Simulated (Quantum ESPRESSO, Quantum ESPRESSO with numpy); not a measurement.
# Band extrema and thermoelectric coefficients of BeS, part 3 of 3

Wanted: the gap, valleys, effective masses and constant-relaxation-time transport of BeS.

Quantum ESPRESSO 7.5; DFT PBEsol, scalar-relativistic, plane waves, PseudoDojo norm-conserving pseudopotentials.

So far, gap on the ground-state mesh (eV): step 2 (a first look on a coarse mesh) 2.93; step 3 (ground state) 2.93.

The database entry behind the starting cell differs from later determinations by our own check (0.1 to 0.3 % short, probably kX units), so it need not match the best structure at ambient conditions.

## Step 5: Curvature at the band edges

Central differences along 13 directions give the curvature at each extremum. Two step lengths are used, which the caption names.

bands.in

```
 &control
  verbosity = 'high'
    calculation='bands',
    prefix='x',
    outdir='./tmp',
    pseudo_dir='./pseudo',
 /
 &system
  nbnd = 13
    ibrav=0,
    nat=2,
    ntyp=2,
    ecutwfc=88.0,
    occupations='fixed',
 /
 &electrons
  diago_full_acc = .true.
  diago_thr_init = 1.0d-9
    conv_thr=1.0d-12,
    mixing_beta=0.7,
    electron_maxstep=100,
 /
ATOMIC_SPECIES
 Be      9.0122  Be.upf
 S      32.0600  S.upf
CELL_PARAMETERS angstrom
     0.000000000    2.425000000    2.425000000
     2.425000000    0.000000000    2.425000000
     2.425000000    2.425000000    0.000000000
ATOMIC_POSITIONS crystal
 Be     0.000000000   0.000000000   0.000000000
 S      0.750000000   0.750000000   0.750000000
K_POINTS crystal
 106
   0.000000000 -0.500000000 -0.500000000 1
   0.000000000 -0.484561971 -0.484561971 1
   0.015438029 -0.500000000 -0.484561971 1
   0.015438029 -0.484561971 -0.500000000 1
   0.010916335 -0.489083665 -0.478167329 1
  -0.010916335 -0.489083665 -0.500000000 1
   0.010916335 -0.478167329 -0.489083665 1
  -0.010916335 -0.500000000 -0.489083665 1
      [... 98 more points cut here ...]
```

Run with:

```
$ OMP_NUM_THREADS=1 mpirun -n 4 pw.x -nk 4 -in bands.in > bands.out
```

Log:

```text
[banner, memory and clock lines left out]
Program PWSCF v.7.5

     Atomic positions and unit cell read from directory:
     ./tmp/x.save/

     Message from routine setup:
     using ibrav=0 with symmetry is DISCOURAGED, use correct ibrav instead

     G-vector sticks info

     bravais-lattice index     =            0
     lattice parameter (alat)  =       6.4808  a.u.
     unit-cell volume          =     192.4695 (a.u.)^3
     number of atoms/cell      =            2
     number of atomic types    =            2
     number of electrons       =        10.00
     number of Kohn-Sham states=           13
     kinetic-energy cutoff     =      88.0000  Ry
     charge density cutoff     =     352.0000  Ry
     Exchange-correlation= PBESOL
                           (   1   4  10   8   0   0   0)

     celldm(1)=   6.480755  celldm(2)=   0.000000  celldm(3)=   0.000000
     celldm(4)=   0.000000  celldm(5)=   0.000000  celldm(6)=   0.000000

     crystal axes: (cart. coord. in units of alat)
               a(1) = (   0.000000   0.707107   0.707107 )
               a(2) = (   0.707107   0.000000   0.707107 )
               a(3) = (   0.707107   0.707107   0.000000 )

     reciprocal axes: (cart. coord. in units 2 pi/alat)
               b(1) = ( -0.707107  0.707107  0.707107 )
               b(2) = (  0.707107 -0.707107  0.707107 )
               b(3) = (  0.707107  0.707107 -0.707107 )

     PseudoPot. # 1 for Be read from file:
     ./pseudo/Be.upf
     Pseudo is Norm-conserving, Zval =  4.0
     Using radial grid of 1358 points,  4 beta functions with:
                l(1) =   0
                l(2) =   0
                l(3) =   1
                l(4) =   1

     PseudoPot. # 2 for S  read from file:
     ./pseudo/S.upf
     Pseudo is Norm-conserving + core correction, Zval =  6.0
     Using radial grid of 1146 points,  6 beta functions with:
                l(1) =   0
                l(2) =   0
                l(3) =   1
                l(4) =   1
                l(5) =   2
                l(6) =   2

     atomic species   valence    mass     pseudopotential
     Be                4.00     9.01220     Be( 1.00)
     S                 6.00    32.06000     S ( 1.00)

     24 Sym. Ops. (no inversion) found

   Cartesian axes

     site n.     atom                  positions (alat units)
         1        Be     tau(   1) = (   0.0000000   0.0000000   0.0000000  )
         2        S      tau(   2) = (   1.0606602   1.0606602   1.0606602  )

   Crystallographic axes

     site n.     atom                  positions (cryst. coord.)
         1        Be     tau(   1) = (  0.0000000  0.0000000  0.0000000  )
         2        S      tau(   2) = (  0.7500000  0.7500000  0.7500000  )

     number of k points=   106
                       cart. coord. in units 2pi/alat
        k(    1) = (  -0.7071068   0.0000000   0.0000000), wk =   0.0188679
        k(    2) = (  -0.6852741   0.0000000  -0.0000000), wk =   0.0188679
        k(    3) = (  -0.7071068   0.0218327  -0.0000000), wk =   0.0188679
        k(    4) = (  -0.7071068   0.0000000   0.0218327), wk =   0.0188679
        k(    5) = (  -0.6916688   0.0154380  -0.0000000), wk =   0.0188679
        k(    6) = (  -0.6916688  -0.0154380   0.0000000), wk =   0.0188679
        [...]

                       cryst. coord.
        k(    1) = (   0.0000000  -0.5000000  -0.5000000), wk =   0.0188679
        k(    2) = (  -0.0000000  -0.4845620  -0.4845620), wk =   0.0188679
        k(    3) = (   0.0154380  -0.5000000  -0.4845620), wk =   0.0188679
        k(    4) = (   0.0154380  -0.4845620  -0.5000000), wk =   0.0188679
        k(    5) = (   0.0109163  -0.4890837  -0.4781673), wk =   0.0188679
        k(    6) = (  -0.0109163  -0.4890837  -0.5000000), wk =   0.0188679
        [...]

     Dense  grid:    21595 G-vectors     FFT dimensions: (  40,  40,  40)

     Dynamical RAM for                 wfc:       0.53 MB

     Dynamical RAM for     wfc (w. buffer):       0.53 MB

     Dynamical RAM for           str. fact:       0.66 MB

     Dynamical RAM for           local pot:       0.00 MB

     Dynamical RAM for          nlocal pot:       1.06 MB

     Dynamical RAM for                qrad:       3.01 MB

     Dynamical RAM for          rho,v,vnew:       2.45 MB

     Dynamical RAM for           G-vectors:       1.40 MB

     Dynamical RAM for          h,s,v(r/c):       0.03 MB

     Dynamical RAM for          <psi|beta>:       0.01 MB

     Dynamical RAM for                 psi:       1.06 MB

     Dynamical RAM for                hpsi:       1.06 MB

     Dynamical RAM for      wfcinit/wfcrot:       1.07 MB

     The potential is recalculated from file :
     ./tmp/x.save/charge-density

     Starting wfcs are    6 randomized atomic wfcs +    7 random wfcs

     Band Structure Calculation
     Davidson diagonalization with overlap

     Computing kpt #:     1  of    27 on this pool

     Computing kpt #:     2  of    27 on this pool

     Computing kpt #:     3  of    27 on this pool

     Computing kpt #:     4  of    27 on this pool

     Computing kpt #:     5  of    27 on this pool

     Computing kpt #:     6  of    27 on this pool

     Computing kpt #:     7  of    27 on this pool

     Computing kpt #:     8  of    27 on this pool

     Computing kpt #:     9  of    27 on this pool

     Computing kpt #:    10  of    27 on this pool

     Computing kpt #:    11  of    27 on this pool

     Computing kpt #:    12  of    27 on this pool

     Computing kpt #:    13  of    27 on this pool

     Computing kpt #:    14  of    27 on this pool

     Computing kpt #:    15  of    27 on this pool

     Computing kpt #:    16  of    27 on this pool

[...]
Computing kpt #:    20  of    27 on this pool

     Computing kpt #:    21  of    27 on this pool

     Computing kpt #:    22  of    27 on this pool

     Computing kpt #:    23  of    27 on this pool

     Computing kpt #:    24  of    27 on this pool

     Computing kpt #:    25  of    27 on this pool

     Computing kpt #:    26  of    27 on this pool

     Computing kpt #:    27  of    27 on this pool

     ethr =  1.00E-09,  avg # of iterations = 42.0

     End of band structure calculation

          k =-0.7071 0.0000 0.0000 (  2698 PWs)   bands (ev):

   -92.5806  -6.0371   0.4355   2.8284   2.8284   8.4264  10.2929  18.1904
    18.1904  20.8960  21.4864  22.0814  22.0814

          k =-0.6853 0.0000-0.0000 (  2698 PWs)   bands (ev):

   -92.5806  -6.0449   0.4473   2.8326   2.8326   8.4340  10.2982  18.1530
    18.1530  20.8596  21.4710  22.1237  22.1237

          k =-0.7071 0.0218-0.0000 (  2698 PWs)   bands (ev):

   -92.5806  -6.0366   0.4393   2.8195   2.8200   8.4481  10.3103  18.1672
    18.1694  20.8428  21.3771  22.0573  22.1402

          k =-0.7071 0.0000 0.0218 (  2698 PWs)   bands (ev):

   -92.5806  -6.0366   0.4393   2.8195   2.8200   8.4481  10.3103  18.1672
    18.1694  20.8428  21.3771  22.0573  22.1402

     [... levels at further points cut ...]
          k = 0.0095-0.0095-0.0095 (  2718 PWs)   bands (ev):

   -92.5806  -8.2125   5.4787   5.4937   5.4937  11.0775  11.0961  11.0961
    11.2345  18.0828  18.0828  20.2185  21.8519

     XML data file, pseudopotentials, collected wavefunctions
```

Run time: 9.9 s. Hardware: 4 MPI ranks of Intel Xeon Platinum 8488C (Sapphire Rapids), shared host; peak memory 0.08 GiB.

Numbers from this step:

```
gap                             : 2.930 eV
least direct gap at the extrema : 5.595 eV
```

Principal masses from central differences at 0.008 and 0.03 1/Å; none where several bands meet, where no mass tensor could be fitted or where the gap at the point is too small for a parabola; 0.04 and 0.08 1/Å away from Γ, extrapolated to zero step, since the plane-wave count jumps with k. Band extrema:

| band | point | k1 | k2 | k3 | valleys in the zone | degeneracy | E - E_VBM (eV) | direct gap there (eV) | m1 (m_e) | m2 (m_e) | m3 (m_e) | DOS mass of one valley (m_e) | conductivity mass (m_e) | non-parabolicity (1/eV) |
| --- | --- | --- | --- | --- | --- | --- | --- | --- | --- | --- | --- | --- | --- | --- |
| conduction | X | 0 | 0.5 | 0.5 | 3 | 1 | 2.93 | 5.598 | 0.281 | 0.281 | 0.799 | 0.398 | 0.359 | - |
| valence | Γ | 0 | 0 | 0 | 1 | 3 | 0 | 5.595 | - | - | - | - | - | - |

Cartesian directions of the cell. Directional masses, by row:

| band | point | branch from the edge | offset from the edge (eV) | m along 100 (m_e) | m along 010 (m_e) | m along 001 (m_e) | m along 110 (m_e) | m along 101 (m_e) | m along 011 (m_e) | m along 111 (m_e) |
| --- | --- | --- | --- | --- | --- | --- | --- | --- | --- | --- |
| conduction | X | 1 | 0 | 0.799 | 0.281 | 0.281 | 0.416 | 0.416 | 0.281 | 0.359 |
| valence | Γ | 1 | 0 | 0.553 | 0.553 | 0.553 | 4.33 | 4.33 | 4.33 | 1.32 |
| valence | Γ | 2 | 0 | 0.553 | 0.553 | 0.553 | 0.553 | 0.553 | 0.553 | 1.32 |
| valence | Γ | 3 | 0 | 0.331 | 0.331 | 0.331 | 0.217 | 0.217 | 0.217 | 0.195 |

Band alignment, in eV, zero at the valence-band maximum:

|  | energy (eV) |
| --- | --- |
| conduction X | 2.93 |
| valence Γ | 0.00 |
| valence Γ | 0.00 |
| valence Γ | 0.00 |

The refined gap is 2.930 eV, within a few meV of the value on the ground-state mesh. The valence top is threefold here, which spin–orbit coupling would split.

## Step 6: Boltzmann transport at constant relaxation time

Boltzmann transport with one relaxation time: doping only moves the chemical potential, and τ drops out of the Seebeck and Hall coefficients.

This step: DFT PBEsol, scalar-relativistic, plane waves, PseudoDojo norm-conserving pseudopotentials (Quantum ESPRESSO with numpy post-processing).

This step gave:

| Item | Value |
| --- | --- |
| hole density-of-states mass at 300 K | 2.12 m_e, all valleys |
| electron density-of-states mass at 300 K | 0.855 m_e, all valleys; rough where light |
| gap used | 2.930 eV |

Rigid bands, constant relaxation time; rows that the mesh does not resolve are left out; x, y and z agree. Transport, by row, the first 40 of 48 rows:

| T (K) | doping (cm^-3, + holes) | mu - E_VBM (eV) | S x (uV/K) | sigma/tau x (1/(Ω m s)) | kappa_e/tau x (W/(m K s)) | S² sigma/tau x (W/(m K² s)) | R_H, B along z (cm³/C) | Lorenz number (1e-8 V²/K²) | conductivity mass (m_e) | minority/majority carriers | mean S with tau ~ 1/DOS (uV/K) |
| --- | --- | --- | --- | --- | --- | --- | --- | --- | --- | --- | --- |
| 300 | -1.00e21 | 3.332 | -26.5 | 6.57e19 | 4.74e14 | 4.62e10 | -0.00563 | 2.4 | 0.429 | 8.20e-58 | -12.9 |
| 300 | -3.00e20 | 3.117 | -56.1 | 2.14e19 | 1.49e14 | 6.74e10 | -0.0192 | 2.32 | 0.395 | 1.10e-53 | -34.5 |
| 300 | -1.00e20 | 3.016 | -104.8 | 7.50e18 | 4.82e13 | 8.23e10 | -0.0579 | 2.14 | 0.376 | 1.70e-51 | -71 |
| 300 | -3.00e19 | 2.955 | -184.7 | 2.31e18 | 1.35e13 | 7.88e10 | -0.193 | 1.95 | 0.366 | 5.90e-50 | -142.5 |
| 300 | -1.00e19 | 2.917 | -271.8 | 7.77e17 | 4.35e12 | 5.74e10 | -0.578 | 1.87 | 0.363 | 7.60e-49 | -226.3 |
| 300 | -3.00e18 | 2.883 | -373 | 2.34e17 | 1.29e12 | 3.25e10 | -1.93 | 1.83 | 0.362 | 9.70e-48 | -326 |
| 300 | -1.00e18 | 2.853 | -466.9 | 7.79e16 | 4.26e11 | 1.70e10 | -5.78 | 1.82 | 0.362 | 9.00e-47 | -419.5 |
| 300 | -1.00e17 | 2.793 | -664.9 | 7.79e15 | 4.25e10 | 3.45e9 | -57.7 | 1.82 | 0.362 | 9.20e-45 | -617.4 |
| 300 | 1.00e17 | 0.172 | 798.6 | 4.60e15 | 2.34e10 | 2.93e9 | 52.5 | 1.7 | 0.613 | 9.20e-45 | 752.6 |
| 300 | 1.00e18 | 0.1124 | 600.2 | 4.60e16 | 2.34e11 | 1.66e10 | 5.24 | 1.7 | 0.613 | 9.20e-47 | 554.4 |
| 300 | 3.00e18 | 0.0838 | 505.6 | 1.38e17 | 7.02e11 | 3.53e10 | 1.75 | 1.7 | 0.613 | 1.00e-47 | 460.3 |
| 300 | 1.00e19 | 0.052 | 402.3 | 4.60e17 | 2.35e12 | 7.44e10 | 0.522 | 1.7 | 0.613 | 8.80e-49 | 358.2 |
| 300 | 3.00e19 | 0.0216 | 308.8 | 1.38e18 | 7.11e12 | 1.31e11 | 0.173 | 1.72 | 0.614 | 9.10e-50 | 267.8 |
| 300 | 1.00e20 | -0.0163 | 208.8 | 4.57e18 | 2.45e13 | 1.99e11 | 0.0508 | 1.79 | 0.617 | 6.30e-51 | 174.7 |
| 300 | 3.00e20 | -0.0639 | 125.7 | 1.34e19 | 7.96e13 | 2.11e11 | 0.0163 | 1.99 | 0.633 | 3.30e-52 | 96.6 |
| 300 | 1.00e21 | -0.1574 | 62.9 | 4.15e19 | 2.82e14 | 1.64e11 | 0.00475 | 2.26 | 0.679 | 2.70e-54 | 40.7 |
| 600 | -1.00e21 | 3.326 | -52.6 | 6.51e19 | 9.05e14 | 1.80e11 | -0.00562 | 2.32 | 0.433 | 2.70e-29 | -27.7 |
| 600 | -3.00e20 | 3.105 | -105.4 | 2.11e19 | 2.71e14 | 2.34e11 | -0.0192 | 2.14 | 0.4 | 6.60e-27 | -70.2 |
| 600 | -1.00e20 | 2.992 | -176 | 7.30e18 | 8.69e13 | 2.26e11 | -0.0578 | 1.98 | 0.386 | 1.80e-25 | -131.8 |
| 600 | -3.00e19 | 2.908 | -269.6 | 2.23e18 | 2.53e13 | 1.62e11 | -0.193 | 1.9 | 0.38 | 3.00e-24 | -221 |
| 600 | -1.00e19 | 2.844 | -361.1 | 7.46e17 | 8.35e12 | 9.73e10 | -0.579 | 1.87 | 0.378 | 3.00e-23 | -311.1 |
| 600 | -3.00e18 | 2.78 | -463.8 | 2.24e17 | 2.49e12 | 4.82e10 | -1.93 | 1.85 | 0.377 | 3.50e-22 | -413.2 |
| 600 | -1.00e18 | 2.722 | -558.1 | 7.48e16 | 8.30e11 | 2.33e10 | -5.79 | 1.85 | 0.377 | 3.20e-21 | -507.4 |
| 600 | -1.00e17 | 2.603 | -756.4 | 7.48e15 | 8.30e10 | 4.28e9 | -57.9 | 1.85 | 0.377 | 3.20e-19 | -705.7 |
| 600 | 1.00e17 | 0.4015 | 881.2 | 4.36e15 | 4.53e10 | 3.38e9 | 49.6 | 1.73 | 0.647 | 3.20e-19 | 839.7 |
| 600 | 1.00e18 | 0.2824 | 682.8 | 4.36e16 | 4.53e11 | 2.03e10 | 4.96 | 1.73 | 0.647 | 3.20e-21 | 641.3 |
| 600 | 3.00e18 | 0.2254 | 588.2 | 1.31e17 | 1.36e12 | 4.52e10 | 1.65 | 1.73 | 0.647 | 3.60e-22 | 546.7 |
| 600 | 1.00e19 | 0.1627 | 484.6 | 4.35e17 | 4.54e12 | 1.02e11 | 0.495 | 1.74 | 0.648 | 3.20e-23 | 443.3 |
| 600 | 3.00e19 | 0.1044 | 390.5 | 1.30e18 | 1.37e13 | 1.99e11 | 0.165 | 1.75 | 0.649 | 3.40e-24 | 349.5 |
| 600 | 1.00e20 | 0.0371 | 288.6 | 4.32e18 | 4.61e13 | 3.60e11 | 0.0492 | 1.78 | 0.652 | 2.80e-25 | 248.7 |
| 600 | 3.00e20 | -0.034 | 199.6 | 1.28e19 | 1.42e14 | 5.08e11 | 0.0162 | 1.86 | 0.663 | 2.40e-26 | 161.6 |
| 600 | 1.00e21 | -0.1443 | 114.9 | 4.06e19 | 4.98e14 | 5.36e11 | 0.00479 | 2.05 | 0.694 | 8.40e-28 | 82.2 |
| 900 | -1.00e21 | 3.315 | -77.6 | 6.43e19 | 1.28e15 | 3.87e11 | -0.00559 | 2.22 | 0.438 | 1.20e-19 | -43.4 |
| 900 | -3.00e20 | 3.083 | -144.7 | 2.07e19 | 3.78e14 | 4.34e11 | -0.0191 | 2.03 | 0.408 | 8.00e-18 | -101.9 |
| 900 | -1.00e20 | 2.952 | -224.7 | 7.10e18 | 1.23e14 | 3.59e11 | -0.0576 | 1.92 | 0.397 | 1.30e-16 | -176 |
| 900 | -3.00e19 | 2.841 | -322.6 | 2.16e18 | 3.63e13 | 2.24e11 | -0.192 | 1.87 | 0.392 | 1.80e-15 | -271.2 |
| 900 | -1.00e19 | 2.751 | -415.5 | 7.22e17 | 1.21e13 | 1.25e11 | -0.577 | 1.86 | 0.391 | 1.80e-14 | -363.3 |
| 900 | -3.00e18 | 2.655 | -518.6 | 2.17e17 | 3.61e12 | 5.83e10 | -1.92 | 1.85 | 0.39 | 2.00e-13 | -466.1 |
| 900 | -1.00e18 | 2.57 | -613.1 | 7.23e16 | 1.20e12 | 2.72e10 | -5.77 | 1.85 | 0.39 | 1.80e-12 | -560.6 |
| 900 | -1.00e17 | 2.391 | -811.4 | 7.23e15 | 1.20e11 | 4.76e9 | -57.7 | 1.85 | 0.39 | 1.80e-10 | -758.9 |

Mean of the diagonal. Seebeck coefficient against p-type doping:

| p-type doping (cm^-3) | 300 K (μV/K) | 600 K (μV/K) | 900 K (μV/K) |
| --- | --- | --- | --- |
| 1.0e17 | 799 | 881 | 932 |
| 1.0e18 | 600 | 683 | 734 |
| 3.0e18 | 506 | 588 | 639 |
| 1.0e19 | 402 | 485 | 536 |
| 3.0e19 | 309 | 390 | 441 |
| 1.0e20 | 209 | 289 | 339 |
| 3.0e20 | 126 | 200 | 247 |
| 1.0e21 | 62.9 | 115 | 155 |

Density of states against energy, zero at the valence-band maximum; read off at these points:

| energy (eV) | density of states (states/eV/cell) |
| --- | --- |
| -1.500 | 1.46 |
| -1.340 | 1.48 |
| -1.250 | 1.40 |
| -1.000 | 1.11 |
| -0.750 | 0.760 |
| -0.500 | 0.565 |
| -0.250 | 0.328 |
| 0.000 | 0.013 |
| 0.250 | 0 |
| 0.500 | 0 |
| 0.750 | 0 |
| 1.000 | 0 |
| 1.250 | 0 |
| 1.500 | 0 |
| 1.750 | 0 |
| 2.000 | 0 |
| 2.250 | 0 |
| 2.500 | 0 |
| 2.750 | 0 |
| 3.000 | 0.032 |
| 3.250 | 0.098 |
| 3.500 | 0.157 |
| 3.750 | 0.202 |
| 4.000 | 0.306 |
| 4.250 | 0.374 |

Settings: bands on 24×24×24 points, 2526 star functions (5 a point), sums on 120×120×120; no shift of the gap.

The thermal density-of-states mass of electrons, 0.85 mₑ, agrees with 0.83 mₑ from the curvature and the valley count.

## Step 7: Summary of results

| Item | Value |
| --- | --- |
| gap | 2.930 eV, indirect |
| valence-band maximum | Γ |
| conduction-band minimum | X |
| electron masses (mₑ) | 0.281, 0.281, 0.799 |
| electron valleys | 3 |
| hole masses along [100], from the top branch down (mₑ) | 0.553, 0.553, 0.331 |
| hole masses along [111], from the top branch down (mₑ) | 1.32, 1.32, 0.195 |
| Seebeck coefficient at 300 K, n-type 1e19 cm⁻³ (x, y, z) | -272, -272, -272 µV/K |
| Seebeck coefficient at 300 K, p-type 1e19 cm⁻³ (x, y, z) | 402, 402, 402 µV/K |

**Reading.** BeS has an indirect gap of 2.93 eV at this level, from Γ to X, with conductivity masses of 0.36 mₑ (from the curvature) for electrons and 0.61 mₑ (thermal average) for holes. The conduction valley is anisotropic: its heaviest mass is 2.8 times its lightest. The valence top is 3-fold degenerate, so holes have several branches whose masses depend on direction. At 1e20 cm⁻³ and 300 K the power factor over τ is larger for holes, by a factor of 2.4; equal relaxation times are assumed, which favours heavy bands. Between 1e17 and 1e18 cm⁻³ the Seebeck coefficient of holes falls by 198 µV/K, the (k/e) ln 10 = 198 µV/K a decade of a non-degenerate gas. Semilocal functionals usually give gaps that are too small, and light masses that are too light along with them. Without spin–orbit coupling the valence top is threefold; the coupling would split off one band and change the heavy-hole masses.

[Launcher and loader lines and one remark on files are left out of these logs.]

[Logs are printed without paths, hosts, clocks, repeated set-up lines and the standing remarks that a program may print on its own settings, such as how far it seeks lower states.]

[Hosts, paths, dates, database ids (printed as entryN), source tags and the programs' standing remarks are cut or masked in the printed files.]
